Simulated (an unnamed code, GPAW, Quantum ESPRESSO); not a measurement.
# Monolayer GeS: surface electronic structure, part 6 of 9

Wanted: the bands by layer, the work function or ionisation potential, and valence spectra of monolayer GeS.

unnamed code, Quantum ESPRESSO 7.5 and GPAW 26.7.0; DFT, LDA, plane-wave PAW, default files, scalar-relativistic (the session's first sound run).

So far. Step 2 (The crystal that the slab is cut from): At this lattice the functional leaves a pressure of -3.4 GPa, which narrows the bands against the functional's own equilibrium. Step 4 (Layer-resolved bands, DOS and potential): The largest force component on a free atom is 0.023 eV/Å, so the atoms are at rest for these settings too.

### 8. Quantum ESPRESSO: bands

Level of this step: DFT, LDA, plane waves, ultrasoft GBRV pseudopotentials, scalar-relativistic (Quantum ESPRESSO).

The bands are solved at chosen points on the fixed potential, and their plane-wave coefficients give each state's share by layer.

File bands.in:

```
&control
  calculation = 'bands'
  prefix = 'pes'
  outdir = './tmp'
  pseudo_dir = './pp'
  verbosity = 'high'
/
&system
  ibrav = 0
  nat = 4
  ntyp = 2
  ecutwfc = 40.0
  ecutrho = 200.0
  occupations = 'smearing'
  nbnd = 28
  smearing = 'fd'
  degauss = 0.00147
/
&electrons
  conv_thr = 2.4e-08
  mixing_beta = 0.3
  electron_maxstep = 120
  mixing_mode = 'local-TF'
  diago_full_acc = .true.
/
ATOMIC_SPECIES
Ge 72.6300 ge_lda_v1.4.uspp.F.UPF
S 32.0600 s_lda_v1.4.uspp.F.UPF
CELL_PARAMETERS angstrom
 3.861750710 0.000000000 0.000000000
 0.000000000 3.868237908 0.000000000
 0.000000000 0.000000000 17.470352910
ATOMIC_POSITIONS crystal
Ge 0.750000000 0.500000000 0.566594817
S 0.250000000 0.000000000 0.566595475
S 0.750000000 0.500000000 0.433404525
Ge 0.250000000 0.000000000 0.433405183
K_POINTS crystal
48
 0.50000000 0.00000000 0.00000000 1
 0.45833333 0.00000000 0.00000000 1
 0.41666667 0.00000000 0.00000000 1
 0.37500000 0.00000000 0.00000000 1
 0.33333333 0.00000000 0.00000000 1
 0.29166667 0.00000000 0.00000000 1
 ! [... 40 more points ...]
 0.50000000 0.08333333 0.00000000 1
 0.50000000 0.04166667 0.00000000 1
```

On the command line:

```
OMP_NUM_THREADS=1 mpirun -n 4 pw.x -nk 4 -in bands.in > bands.out
```

The log of the run:

```text
[banner, memory and clock lines left out]
Program PWSCF v.7.5 starts

          URL

     Atomic positions and unit cell read from directory:
     ./tmp/pes.save/

     Message from routine setup:
     using ibrav=0 with symmetry is DISCOURAGED, use correct ibrav instead

     G-vector sticks info

     bravais-lattice index     =            0
     lattice parameter (alat)  =       7.2977  a.u.
     unit-cell volume          =    1761.1473 (a.u.)^3
     number of atoms/cell      =            4
     number of atomic types    =            2
     number of electrons       =        40.00
     number of Kohn-Sham states=           28
     kinetic-energy cutoff     =      40.0000  Ry
     charge density cutoff     =     200.0000  Ry
     Exchange-correlation=  SLA  PZ   NOGX NOGC
                           (   1   1   0   0   0   0   0)

     celldm(1)=   7.297651  celldm(2)=   0.000000  celldm(3)=   0.000000
     celldm(4)=   0.000000  celldm(5)=   0.000000  celldm(6)=   0.000000

     crystal axes: (cart. coord. in units of alat)
               a(1) = (   1.000000   0.000000   0.000000 )
               a(2) = (   0.000000   1.001680   0.000000 )
               a(3) = (   0.000000   0.000000   4.523946 )

     reciprocal axes: (cart. coord. in units 2 pi/alat)
               b(1) = (  1.000000  0.000000  0.000000 )
               b(2) = (  0.000000  0.998323  0.000000 )
               b(3) = (  0.000000  0.000000  0.221046 )

     PseudoPot. # 1 for Ge read from file:
     ./pp/ge_lda_v1.4.uspp.F.UPF
     Pseudo is Ultrasoft + core correction, Zval = 14.0
     Generated by new atomic code, or converted to UPF format
     Using radial grid of  873 points,  6 beta functions with:
                l(1) =   0
                l(2) =   0
                l(3) =   1
                l(4) =   1
                l(5) =   2
                l(6) =   2
     Q(r) pseudized with  8 coefficients,  rinner =    1.400   1.400   1.400
                                                       1.400   1.400

     PseudoPot. # 2 for S  read from file:
     ./pp/s_lda_v1.4.uspp.F.UPF
     Pseudo is Ultrasoft + core correction, Zval =  6.0
     Generated by new atomic code, or converted to UPF format
     Using radial grid of  907 points,  6 beta functions with:
                l(1) =   0
                l(2) =   0
                l(3) =   1
                l(4) =   1
                l(5) =   2
                l(6) =   2
     Q(r) pseudized with  8 coefficients,  rinner =    1.300   1.300   1.300
                                                       1.300   1.300

     atomic species   valence    mass     pseudopotential
     Ge               14.00    72.63000     Ge( 1.00)
     S                 6.00    32.06000     S ( 1.00)

      8 Sym. Ops., with inversion, found ( 6 have fractional translation)

                                    s                        frac. trans.

      isym =  1     identity

 cryst.   s( 1) = (     1          0          0      )
                  (     0          1          0      )
                  (     0          0          1      )

 cart.    s( 1) = (  1.0000000  0.0000000  0.0000000 )
                  (  0.0000000  1.0000000  0.0000000 )
                  (  0.0000000  0.0000000  1.0000000 )

      isym =  2     180 deg rotation - cart. axis [0,0,1]

 cryst.   s( 2) = (    -1          0          0      )    f =(  0.5000000 )
                  (     0         -1          0      )       (  0.0000000 )
                  (     0          0          1      )       (  0.0000000 )

 cart.    s( 2) = ( -1.0000000  0.0000000  0.0000000 )    f =(  0.5000000 )
                  (  0.0000000 -1.0000000  0.0000000 )       (  0.0000000 )
                  (  0.0000000  0.0000000  1.0000000 )       (  0.0000000 )

      isym =  3     180 deg rotation - cart. axis [0,1,0]

 cryst.   s( 3) = (    -1          0          0      )    f =(  0.0000000 )
                  (     0          1          0      )       (  0.5000000 )
                  (     0          0         -1      )       (  0.0000000 )

 cart.    s( 3) = ( -1.0000000  0.0000000  0.0000000 )    f =(  0.0000000 )
                  (  0.0000000  1.0000000  0.0000000 )       (  0.5008399 )
                  (  0.0000000  0.0000000 -1.0000000 )       (  0.0000000 )

      isym =  4     180 deg rotation - cart. axis [1,0,0]

 cryst.   s( 4) = (     1          0          0      )    f =(  0.5000000 )
                  (     0         -1          0      )       (  0.5000000 )
                  (     0          0         -1      )       (  0.0000000 )

 cart.    s( 4) = (  1.0000000  0.0000000  0.0000000 )    f =(  0.5000000 )
                  (  0.0000000 -1.0000000  0.0000000 )       (  0.5008399 )
                  (  0.0000000  0.0000000 -1.0000000 )       (  0.0000000 )

      isym =  5     inversion

 cryst.   s( 5) = (    -1          0          0      )    f =(  0.0000000 )
                  (     0         -1          0      )       (  0.5000000 )
                  (     0          0         -1      )       (  0.0000000 )

 cart.    s( 5) = ( -1.0000000  0.0000000  0.0000000 )    f =(  0.0000000 )
                  (  0.0000000 -1.0000000  0.0000000 )       (  0.5008399 )
                  (  0.0000000  0.0000000 -1.0000000 )       (  0.0000000 )

      isym =  6     inv. 180 deg rotation - cart. axis [0,0,1]

 cryst.   s( 6) = (     1          0          0      )    f =(  0.5000000 )
                  (     0          1          0      )       (  0.5000000 )
                  (     0          0         -1      )       (  0.0000000 )

 cart.    s( 6) = (  1.0000000  0.0000000  0.0000000 )    f =(  0.5000000 )
                  (  0.0000000  1.0000000  0.0000000 )       (  0.5008399 )
                  (  0.0000000  0.0000000 -1.0000000 )       (  0.0000000 )

      isym =  7     inv. 180 deg rotation - cart. axis [0,1,0]

 cryst.   s( 7) = (     1          0          0      )
                  (     0         -1          0      )
                  (     0          0          1      )

 cart.    s( 7) = (  1.0000000  0.0000000  0.0000000 )
                  (  0.0000000 -1.0000000  0.0000000 )
                  (  0.0000000  0.0000000  1.0000000 )

      isym =  8     inv. 180 deg rotation - cart. axis [1,0,0]

 cryst.   s( 8) = (    -1          0          0      )    f =(  0.5000000 )
                  (     0          1          0      )       (  0.0000000 )
                  (     0          0          1      )       (  0.0000000 )

 cart.    s( 8) = ( -1.0000000  0.0000000  0.0000000 )    f =(  0.5000000 )
                  (  0.0000000  1.0000000  0.0000000 )       (  0.0000000 )
                  (  0.0000000  0.0000000  1.0000000 )       (  0.0000000 )

[...]
k(    9) = (   0.1666667   0.0000000   0.0000000), wk =   0.0416667
        k(   10) = (   0.1250000   0.0000000   0.0000000), wk =   0.0416667
        k(   11) = (   0.0833333   0.0000000   0.0000000), wk =   0.0416667
        k(   12) = (   0.0416667   0.0000000   0.0000000), wk =   0.0416667
        k(   13) = (   0.0000000   0.0000000   0.0000000), wk =   0.0416667
        k(   14) = (   0.0000000   0.0415968   0.0000000), wk =   0.0416667
        k(   15) = (   0.0000000   0.0831936   0.0000000), wk =   0.0416667
        k(   16) = (   0.0000000   0.1247904   0.0000000), wk =   0.0416667
[...]
cryst. coord.
[...]
k(   41) = (   0.5000000   0.3333333   0.0000000), wk =   0.0416667
        k(   42) = (   0.5000000   0.2916667   0.0000000), wk =   0.0416667
        k(   43) = (   0.5000000   0.2500000   0.0000000), wk =   0.0416667
        k(   44) = (   0.5000000   0.2083333   0.0000000), wk =   0.0416667
        k(   45) = (   0.5000000   0.1666667   0.0000000), wk =   0.0416667
        k(   46) = (   0.5000000   0.1250000   0.0000000), wk =   0.0416667
        k(   47) = (   0.5000000   0.0833333   0.0000000), wk =   0.0416667
        k(   48) = (   0.5000000   0.0416667   0.0000000), wk =   0.0416667

     Dense  grid:    84141 G-vectors     FFT dimensions: (  36,  36, 150)

     Smooth grid:    60169 G-vectors     FFT dimensions: (  30,  30, 135)

     The potential is recalculated from file :
     ./tmp/pes.save/charge-density

     negative rho (up, down):  6.580E-05 0.000E+00
     Starting wfcs are   26 randomized atomic wfcs +    2 random wfcs

     Band Structure Calculation
     Davidson diagonalization with overlap

     Computing kpt #:     1  of    12 on this pool

     Computing kpt #:     2  of    12 on this pool

     Computing kpt #:     3  of    12 on this pool

     Computing kpt #:     4  of    12 on this pool

     Computing kpt #:     5  of    12 on this pool

     Computing kpt #:     6  of    12 on this pool

     Computing kpt #:     7  of    12 on this pool

     Computing kpt #:     8  of    12 on this pool

     Computing kpt #:     9  of    12 on this pool

     Computing kpt #:    10  of    12 on this pool

     Computing kpt #:    11  of    12 on this pool

     Computing kpt #:    12  of    12 on this pool

     ethr =  6.00E-11,  avg # of iterations = 46.0

     End of band structure calculation

          k = 0.5000 0.0000 0.0000 (  7494 PWs)   bands (ev):

   -25.5575 -25.5575 -25.5485 -25.5485 -25.5316 -25.5316 -25.5159 -25.5159
   -25.5128 -25.5128 -14.0069 -14.0069  -9.3557  -9.3557  -4.0451  -4.0451
    -3.0876  -3.0876  -1.5462  -1.5462   0.7492   0.7492   0.8122   0.8122
     2.3538   2.3538   5.5510   5.5510

          k = 0.4583 0.0000 0.0000 (  7512 PWs)   bands (ev):

   -25.5579 -25.5570 -25.5489 -25.5481 -25.5329 -25.5305 -25.5166 -25.5151
   -25.5135 -25.5121 -14.1957 -13.8295  -9.5154  -9.1448  -4.2186  -3.8953
    -3.2996  -2.9054  -1.7960  -1.2737   0.4367   0.6664   1.0433   1.1035
     2.0678   2.6588   5.2450   5.7523

          k = 0.4167 0.0000 0.0000 (  7506 PWs)   bands (ev):

   -25.5581 -25.5564 -25.5495 -25.5480 -25.5343 -25.5295 -25.5173 -25.5143
   -25.5143 -25.5114 -14.3878 -13.6727  -9.6157  -8.8913  -4.3988  -3.7931
    -3.5247  -2.7707  -1.9867  -1.0426   0.2190   0.6235   1.3423   1.4740
     1.8110   2.9761   4.9339   5.6472

          k = 0.3750 0.0000 0.0000 (  7526 PWs)   bands (ev):

   -25.5581 -25.5556 -25.5502 -25.5479 -25.5358 -25.5287 -25.5179 -25.5151
   -25.5135 -25.5108 -14.5762 -13.5442  -9.6505  -8.6039  -4.5740  -3.7643
    -3.7498  -2.6954  -2.0919  -0.9759   0.2107   0.6945   1.5484   1.6950
     1.8881   3.2958   4.6441   5.4114

          k = 0.3333 0.0000 0.0000 (  7513 PWs)   bands (ev):

   -25.5581 -25.5547 -25.5510 -25.5481 -25.5373 -25.5280 -25.5184 -25.5159
   -25.5126 -25.5102 -14.7553 -13.4494  -9.6178  -8.2914  -4.7357  -3.9655
    -3.8192  -2.6790  -2.1052  -1.1208   0.4520   0.8776   1.3472   2.0897
     2.2702   3.5984   4.3952   5.1735

          k = 0.2917 0.0000 0.0000 (  7515 PWs)   bands (ev):

   -25.5579 -25.5538 -25.5518 -25.5483 -25.5388 -25.5275 -25.5188 -25.5166
[...]
2.6415   3.8114   4.2502   4.9555

          k = 0.2500 0.0000 0.0000 (  7517 PWs)   bands (ev):

[...]
2.9657   3.7770   4.3452   4.7615

          k = 0.2083 0.0000 0.0000 (  7529 PWs)   bands (ev):

[...]
3.4253   3.6340   4.4794   4.5877

          k = 0.1667 0.0000 0.0000 (  7533 PWs)   bands (ev):

[...]
3.4972   3.8797   4.4583   4.4654

          k = 0.1250 0.0000 0.0000 (  7547 PWs)   bands (ev):

[...]
3.3878   4.3053   4.3655   4.3844

          k = 0.0833 0.0000 0.0000 (  7559 PWs)   bands (ev):

[...]
3.3216   4.2946   4.3087   4.6669

          k = 0.0417 0.0000 0.0000 (  7589 PWs)   bands (ev):

[...]
3.4610   4.2512   4.2550   4.9167

          k = 0.0000 0.0000 0.0000 (  7579 PWs)   bands (ev):

[...]
3.5686   4.2337   4.2367   5.0023

          k = 0.0000 0.0416 0.0000 (  7583 PWs)   bands (ev):

[...]
3.4578   4.2511   4.2549   4.9125

          k = 0.0000 0.0832 0.0000 (  7557 PWs)   bands (ev):

[...]
3.3222   4.2942   4.3084   4.6640

          k = 0.0000 0.1248 0.0000 (  7549 PWs)   bands (ev):

[...]
3.3875   4.3043   4.3648   4.3839

[...]
k = 0.5000 0.3328 0.0000 (  7534 PWs)   bands (ev):

[...]
4.3774   4.3774   5.1564   5.1564

          k = 0.5000 0.2912 0.0000 (  7530 PWs)   bands (ev):

[...]
4.4532   4.4532   4.9168   4.9168

          k = 0.5000 0.2496 0.0000 (  7558 PWs)   bands (ev):

[...]
4.1193   4.1193   5.0459   5.0459

          k = 0.5000 0.2080 0.0000 (  7534 PWs)   bands (ev):

[...]
3.6297   3.6297   5.2694   5.2694

          k = 0.5000 0.1664 0.0000 (  7522 PWs)   bands (ev):

[...]
3.1049   3.1049   5.4441   5.4441

          k = 0.5000 0.1248 0.0000 (  7502 PWs)   bands (ev):

[...]
-25.5114 -25.5114 -13.9436 -13.9436  -9.2404  -9.2404  -4.4077  -4.4077
    -3.6475  -3.6475  -1.7839  -1.7839   0.5934   0.5934   2.2672   2.2672
     2.6453   2.6453   5.5318   5.5318

          k = 0.5000 0.0832 0.0000 (  7504 PWs)   bands (ev):

   -25.5581 -25.5581 -25.5480 -25.5480 -25.5313 -25.5313 -25.5169 -25.5169
   -25.5120 -25.5120 -13.9782 -13.9782  -9.3041  -9.3041  -4.1640  -4.1640
    -3.4675  -3.4675  -1.5265  -1.5265   0.3290   0.3290   1.8182   1.8182
     2.4425   2.4425   5.5551   5.5551

          k = 0.5000 0.0416 0.0000 (  7498 PWs)   bands (ev):

   -25.5577 -25.5577 -25.5483 -25.5483 -25.5315 -25.5315 -25.5162 -25.5162
   -25.5125 -25.5125 -13.9996 -13.9996  -9.3427  -9.3427  -4.0672  -4.0672
    -3.2150  -3.2150  -1.4975  -1.4975   0.4093   0.4093   1.2828   1.2828
     2.3734   2.3734   5.5537   5.5537

     XML data file, pseudopotentials, collected wavefunctions

```

A(k,E), total over k along the path and E. Zero: valence-band maximum.

Ten even steps from '_' (0.02 eV⁻¹) to '@' (4.04 eV⁻¹), each cell a mean:
```
____..==--++++**++++====::________..==--@@@@##@@##==--______
__..::::++++++##**==**--::..______----====++**==++--==..____
..::..--==++##==**##--==..::....::++++++++==--++++++==++....
==..----::==::::::----::==..==++##++====..______::++==##**++
::==++::==..______..==::--**::::==::==____________..==..==::
==++==**--..______..::**====++++..--..______________::--::==
@@====--::::::::::::::::====##**==::__________________----%%
::--::__________________..--::----____________________..==::
__....____________________..________________________________
..::::..______________..::--::....______________________....
==::..----::::::::::::--::..==++++..__________________::++++
..------==--......::==------::....==..______________..==....
::----------==----==----------::__::==::..........::==....::
++--......::--==--::......::==++--::::++++++++++++==::::==++
==++++--....__..____..--++++====++++++==........::++++++++==
------==++==--::::==++==--------++--..--==::..--++::..====--
____..----++######++==--::..____..==::__::==++==..__----____
________..............____________..==..____..____::--______
____________......__________________..==::______----________
__________..::::::::__________________..====::==--__________
________::..______..::__________________..--==::____________
______::..____________::__________________::::..____________
```
Columns: k along the path (Å⁻¹) from 0 to 3.25; rows upwards: E (eV) from -7.03 to 5.26.

Peaks of A(k,E) at the labelled points: for each region the eleven nearest the zero at most, each over 6 % of that point's highest, and the highest may be left out; weight and spread sum the levels within three half widths or 0.3 eV, so near peaks share levels. Peaks of the spectral function, the first 40 of 70 rows:

| point | weight on | E (eV) | A (1/eV) | weight near the peak | rms spread of levels (eV) |
| --- | --- | --- | --- | --- | --- |
| X | total | -3.07 | 3.346 | 2 | 0 |
| X | total | -2.13 | 3.389 | 2 | 0 |
| X | total | -0.59 | 3.308 | 2 | 0 |
| X | total | 1.75 | 6.303 | 4 | 0.031 |
| X | total | 3.31 | 3.308 | 2 | 0 |
| X | top | -3.07 | 0.684 | 0.422 | 0 |
| X | top | -2.13 | 0.254 | 0.136 | 0 |
| X | top | -0.59 | 0.407 | 0.245 | 0 |
| X | top | 1.75 | 0.795 | 0.499 | 0.031 |
| X | top | 3.31 | 0.924 | 0.57 | 0 |
| X | middle | -3.07 | 0.927 | 0.565 | 0 |
| X | middle | -2.13 | 0.624 | 0.36 | 0 |
| X | middle | -0.59 | 0.721 | 0.441 | 0 |
| X | middle | 1.75 | 0.681 | 0.428 | 0.031 |
| X | middle | 3.31 | 0.488 | 0.298 | 0 |
| Γ | total | -5.51 | 1.683 | 1 | 0 |
| Γ | total | -3.91 | 4.801 | 3 | 0.019 |
| Γ | total | -2.09 | 3.285 | 2 | 0.008 |
| Γ | total | -0.67 | 1.701 | 1 | 0 |
| Γ | total | 1.69 | 1.677 | 1 | 0 |
| Γ | total | 3.53 | 1.937 | 1 | 0 |
| Γ | total | 4.53 | 3.944 | 3 | 0.165 |
| Γ | total | 5.19 | 3.638 | 2 | 0.002 |
| Γ | top | -5.51 | 0.276 | 0.166 | 0 |
| Γ | top | -3.91 | 0.595 | 0.371 | 0.019 |
| Γ | top | -2.09 | 0.335 | 0.199 | 0.008 |
| Γ | top | -0.67 | 0.41 | 0.249 | 0 |
| Γ | top | 1.69 | 0.54 | 0.332 | 0 |
| Γ | top | 3.55 | 0.185 | 0.074 | 0 |
| Γ | top | 4.19 | 0.545 | 0.451 | 0.171 |
| Γ | top | 4.49 | 0.452 | 0.451 | 0.171 |
| Γ | top | 5.19 | 0.606 | 0.347 | 0.001 |
| Γ | middle | -5.51 | 0.378 | 0.228 | 0 |
| Γ | middle | -3.89 | 0.929 | 0.583 | 0.018 |
| Γ | middle | -2.09 | 0.245 | 0.142 | 0.008 |
| Γ | middle | -0.67 | 0.285 | 0.171 | 0 |
| Γ | middle | 1.69 | 0.256 | 0.152 | 0 |
| Γ | middle | 3.53 | 0.528 | 0.308 | 0 |
| Γ | middle | 4.53 | 0.727 | 0.454 | 0.079 |
| Γ | middle | 5.17 | 0.181 | 0.062 | 0.002 |

Levels are drawn here with a half width of 0.2 eV, so heights of A(k,E) don't compare between steps with other widths.

(Continued in part 7 of 9.)

[Logs are printed without paths, hosts, clocks, repeated set-up lines and the standing remarks that a program may print on its own settings, such as how far it seeks lower states.]

[Hosts, paths, dates, database ids (printed as entryN), source tags and the programs' standing remarks are cut or masked in the printed files.]

[Maps of the electrostatic potential energy from the unnamed code leave out the sawtooth potential of an applied field or a dipole correction, so their vacuum need not be flat; work functions include it.]
